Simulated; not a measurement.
# Cost against accuracy in the optics of Bi2Te2PbS2 (Aleksite 7 layer)

Settings are changed, step by step, from a base run on Bi2Te2PbS2 (Aleksite 7 layer). The cell comes from an older database entry, whose edges can differ from later determinations, mostly by under a per cent.

Main program and level: unnamed code; DFT, PBE, plane-wave PAW, default files, scalar-relativistic, independent-particle optical response without local fields.

This is a report of a sequence of runs, with most program output left out.

**1. Set-up**

It takes space group R-3m (No. 166, trigonal). Conventional cell: a = 4.270 Å, b = 4.270 Å, c = 40.413 Å, α = 90.00°, β = 90.00°, γ = 120.00°. Nearest to Bi lie 3 S at 3.02 Å and 3 Te at 3.04 Å. Nearest to Pb lie 6 S at 2.99 Å. Te has 3 Bi at 3.04 Å nearest. Nearest to S lie 3 Pb at 2.99 Å and 3 Bi at 3.02 Å. Farther neighbours and most contacts between anions are not listed.

**2. Spectrum**

The spectrum is a sum over vertical transitions between filled and empty bands at the fixed density, so many empty bands are needed.

input.yaml

```yaml
crystal:
  lattice:
    - [2.13505, 1.2326716922, 13.4709566667]
    - [-2.13505, 1.2326716922, 13.4709566667]
    - [0.0, -2.4653433845, 13.4709566667]
  atoms:
    - { symbol: Bi, position: [0.41861, 0.41861, 0.41861] }
    - { symbol: Bi, position: [0.58139, 0.58139, 0.58139] }
    - { symbol: Pb, position: [0.0, 0.0, 0.0] }
    - { symbol: Te, position: [0.12934, 0.12934, 0.12934] }
    - { symbol: Te, position: [0.87066, 0.87066, 0.87066] }
    - { symbol: S, position: [0.70866, 0.70866, 0.70866] }
    - { symbol: S, position: [0.29134, 0.29134, 0.29134] }
kpoints:
  mp_grid: { grid: [6, 6, 6] }
scf:
  occupations: { method: fixed }
hamiltonian:
  xc: pbe
  pseudopotentials: { kind: paw }
output:
  optics:
    e_range: [0, 14]
    de: 0.05
    sigma: 0.1
    nscf_kmesh: { grid: [6, 6, 6] }
    bands: { spectra_wanted_up_to: 14 }
```

On the command line:

```bash
$ dft run input.yaml --threads 4 --pin off --max-ram 8192MiB --backend cpu --events-out ev --progress --plain --runs-dir out
```

Run time: 3 min. Hardware: 4 threads of Arm Neoverse V2, shared host; peak memory 2.4 GiB; 10 min of CPU time.

This step gave:

* electronic dielectric constant ε∞, mean over x, y and z (by symmetry where fewer were run): 21.76
* absorption onset, first axis (α over 10⁴ cm⁻¹, or the direct gap if that lies higher): 0.8661 eV
* main peak of Im epsilon, first axis: 2.386 eV
* photocurrent from vertical transitions in a film 500 nm thick on a perfect mirror (two passes), AM1.5G, no front reflection, all carriers collected: 55.66 mA/cm²
* least direct gap on the mesh: 0.3348 eV
* bands summed: 109
* spectra valid up to: 19.60 eV
* program's estimate of the k-sum error in Im epsilon: 0.77 %
* electrons in the f-sum: 53.98

The Im ε by photon energy; read off at these points:

```tsv
photon energy (eV)	E ∥ x or y	E ∥ z
0.00	0	0
0.50	0.151	0.991
1.00	1.95	1.57
1.50	10.5	10.5
2.00	35.6	16.0
2.40	54.3	46.0
2.50	49.4	54.1
3.00	22.6	32.2
3.50	13.8	15.2
4.00	7.67	7.90
4.50	4.70	5.07
5.00	3.02	3.02
5.50	2.26	2.49
6.00	2.02	2.04
6.50	2.32	2.24
7.00	4.09	3.73
7.50	5.36	4.58
8.00	3.80	4.93
8.50	2.95	3.41
9.00	2.30	2.56
9.50	1.94	1.96
10.00	1.62	1.74
10.50	1.50	1.57
11.00	1.45	1.38
11.50	1.23	1.20
12.00	1.12	0.961
12.50	1.03	0.903
13.00	0.820	0.812
13.50	0.753	0.737
14.00	0.673	0.662
```

The Im ε (E ∥ x or y) has its highest peak at 2.4 eV. 

**3. Functional LDA**

Another local or semilocal functional on the same cell shows how much of the result is the choice of functional.

This step: DFT, LDA, plane-wave PAW, default files, scalar-relativistic, independent-particle optical response without local fields.

Edit input.yaml of step 2 so:

```diff
@@ -18,3 +18,3 @@
 hamiltonian:
-  xc: pbe
+  xc: lda
   pseudopotentials: { kind: paw }
```

Wall time 5.8 min (4 threads); peak memory 2.5 GiB; 20 min of CPU time.

Numbers from this step:

* electronic dielectric constant ε∞, mean over x, y and z (by symmetry where fewer were run): 24.06
* absorption onset, first axis (α over 10⁴ cm⁻¹, or the direct gap if that lies higher): 0.7711 eV
* main peak of Im epsilon, first axis: 2.290 eV
* photocurrent from vertical transitions in a film 500 nm thick on a perfect mirror (two passes), AM1.5G, no front reflection, all carriers collected: 58.99 mA/cm²
* least direct gap on the mesh: 0.2324 eV
* spectra valid up to: 19.62 eV
* program's estimate of the k-sum error in Im epsilon: 0.23 %

The runs together, line E ∥ x or y. Im ε, E ∥ x or y against photon energy; read off at these points:

```tsv
photon energy (eV)	base run	functional LDA
0.00	0	0
0.50	0.151	0.429
1.00	1.95	3.32
1.50	10.5	15.4
2.00	35.6	46.4
2.30	52.0	57.1
2.40	54.3	51.9
2.50	49.4	43.3
3.00	22.6	21.5
3.50	13.8	12.5
4.00	7.67	6.97
4.50	4.70	4.26
5.00	3.02	2.63
5.50	2.26	2.22
6.00	2.02	2.02
6.50	2.32	2.32
7.00	4.09	4.52
7.50	5.36	4.92
8.00	3.80	3.74
8.50	2.95	2.83
9.00	2.30	2.23
9.50	1.94	1.90
10.00	1.62	1.59
10.50	1.50	1.48
11.00	1.45	1.41
11.50	1.23	1.19
12.00	1.12	1.09
12.50	1.03	1.02
13.00	0.820	0.814
13.50	0.753	0.733
14.00	0.673	0.676
```

ε∞ goes from 21.8 to 24.1, the least direct gap goes from 0.335 to 0.232 eV, the onset goes from 0.866 to 0.771 eV and the main peak goes from 2.39 to 2.29 eV, at 2.0 times the base run's time.

**4. Functional r2SCAN**

r2SCAN is a meta-GGA; through the kinetic-energy density it tends to open gaps somewhat over a GGA.

This step: DFT, r2SCAN, plane-wave PAW, default files, scalar-relativistic, independent-particle optical response without local fields.

Edit input.yaml of step 3 so:

```diff
@@ -18,3 +18,3 @@
 hamiltonian:
-  xc: lda
+  xc: r2scan
   pseudopotentials: { kind: paw }
```

Wall time 3.8 min (4 threads); peak memory 2.9 GiB.

Read-outs, printed or worked out from the files:

| Property | Result |
| --- | --- |
| electronic dielectric constant ε∞, mean over x, y and z (by symmetry where fewer were run) | 18.06 |
| absorption onset, first axis (α over 10⁴ cm⁻¹, or the direct gap if that lies higher) | 1.097 eV |
| main peak of Im epsilon, first axis | 2.637 eV |
| photocurrent from vertical transitions in a film 500 nm thick on a perfect mirror (two passes), AM1.5G, no front reflection, all carriers collected | 46.82 mA/cm² |
| least direct gap on the mesh | 0.5769 eV |
| spectra valid up to | 20.51 eV |
| program's estimate of the k-sum error in Im epsilon | 0.67 % |
| electrons in the f-sum | 56.64 |

The runs together, line E ∥ x or y. Table of Im ε, E ∥ x or y by photon energy; read off at these points:

```tsv
photon energy (eV)	base run	functional r2SCAN
0.00	0	0
0.50	0.151	9.8e-4
1.00	1.95	0.535
1.50	10.5	3.88
2.00	35.6	18.6
2.40	54.3	39.2
2.50	49.4	45.4
2.65	37.8	49.3
3.00	22.6	29.4
3.50	13.8	17.4
4.00	7.67	10.8
4.50	4.70	6.43
5.00	3.02	3.91
5.50	2.26	2.37
6.00	2.02	2.07
6.50	2.32	1.97
7.00	4.09	2.27
7.50	5.36	4.05
8.00	3.80	5.04
8.50	2.95	3.56
9.00	2.30	2.89
9.50	1.94	2.34
10.00	1.62	1.94
10.50	1.50	1.61
11.00	1.45	1.53
11.50	1.23	1.48
12.00	1.12	1.27
12.50	1.03	1.15
13.00	0.820	1.00
13.50	0.753	0.831
14.00	0.673	0.787
```

ε∞ goes from 21.8 to 18.1, the least direct gap goes from 0.335 to 0.577 eV, the onset goes from 0.866 to 1.10 eV and the main peak goes from 2.39 to 2.64 eV, at 1.3 times the base run's time.

**5. Spin-orbit coupling**

Spin-orbit coupling splits p, d and f bands, most on heavy atoms, and doubles the states to solve for.

This step: DFT, PBE, plane-wave PAW, default files, with spin-orbit coupling, independent-particle optical response without local fields.

Edit input.yaml of step 4 so:

```diff
@@ -18,4 +18,7 @@
 hamiltonian:
-  xc: r2scan
-  pseudopotentials: { kind: paw }
+  xc: pbe
+  pseudopotentials: { kind: paw_fr }
+magnetization:
+  noncollinear: true
+  spin_orbit: true
 output:
```

Run time: 14 min. Hardware: 4 threads; peak memory 5 GiB.

The run was cut off at the time limit after its SCF cycle had converged; no result of it is taken.

**6. Cost and result**

Missteps, static runs and runs along another axis are left out of this table.

Times are for 4 threads of Arm Neoverse V2, shared host. The series side by side:

```tsv
no.	run	least direct gap on the mesh (eV)	electronic dielectric constant ε∞, mean over x, y and z (by symmetry where fewer were run)	absorption onset, first axis (α over 10⁴ cm⁻¹, or the direct gap if that lies higher) (eV)	main peak of Im epsilon, first axis (eV)	time	memory (GiB)
1	spectrum	0.3348	21.76	0.8661	2.386	3 min	2.4
2	functional LDA	0.2324	24.06	0.7711	2.290	5.8 min	2.5
3	functional r2SCAN	0.5769	18.06	1.097	2.637	3.8 min	2.9
```

**7. What came out**

```
electronic dielectric constant ε∞, mean over x, y and z (by symmetry where fewer were run) (independent particles)                                  : 21.8
absorption onset, first axis (α over 10⁴ cm⁻¹, or the direct gap if that lies higher)                                                               : 0.866 eV
main peak of Im epsilon, first axis                                                                                                                 : 2.39 eV
photocurrent from vertical transitions in a film 500 nm thick on a perfect mirror (two passes), AM1.5G, no front reflection, all carriers collected : 55.7 mA/cm²
```

**Reading.** ε∞ moves most in “functional r2SCAN” (-17 %) and “functional LDA” (+11 %). The absorption coefficient passes 10⁴ cm⁻¹ only at 0.87 eV, 0.53 eV above the least direct gap: the lowest transitions are weak or forbidden for this polarisation, or few states take part. Across the runs of step 6 the least direct gap on the mesh runs from 0.232 eV (functional LDA) to 0.577 eV (functional r2SCAN), while the wall time spans a factor of 2.0. Excitons and phonon-assisted transitions are missing, and so are local fields; PBE gaps are as a rule too small, which pulls the onset down and ε∞ up, while the missing spin-orbit coupling works the other way with such heavy atoms. In the base run ε includes the program's bounded estimate of what the bands above those summed add. Spin-orbit coupling is left out of the base run although heavy atoms are present. Besides steps told in other documents, this task had 1 step that ran out of time; those not told in a step above aren't shown.

[Logs are printed without paths, hosts, clocks, repeated set-up lines and the standing remarks that a program may print on its own settings, such as how far it seeks lower states.]

[Hosts, paths, dates, database ids (printed as entryN), source tags and the programs' standing remarks are cut or masked in the printed files.]
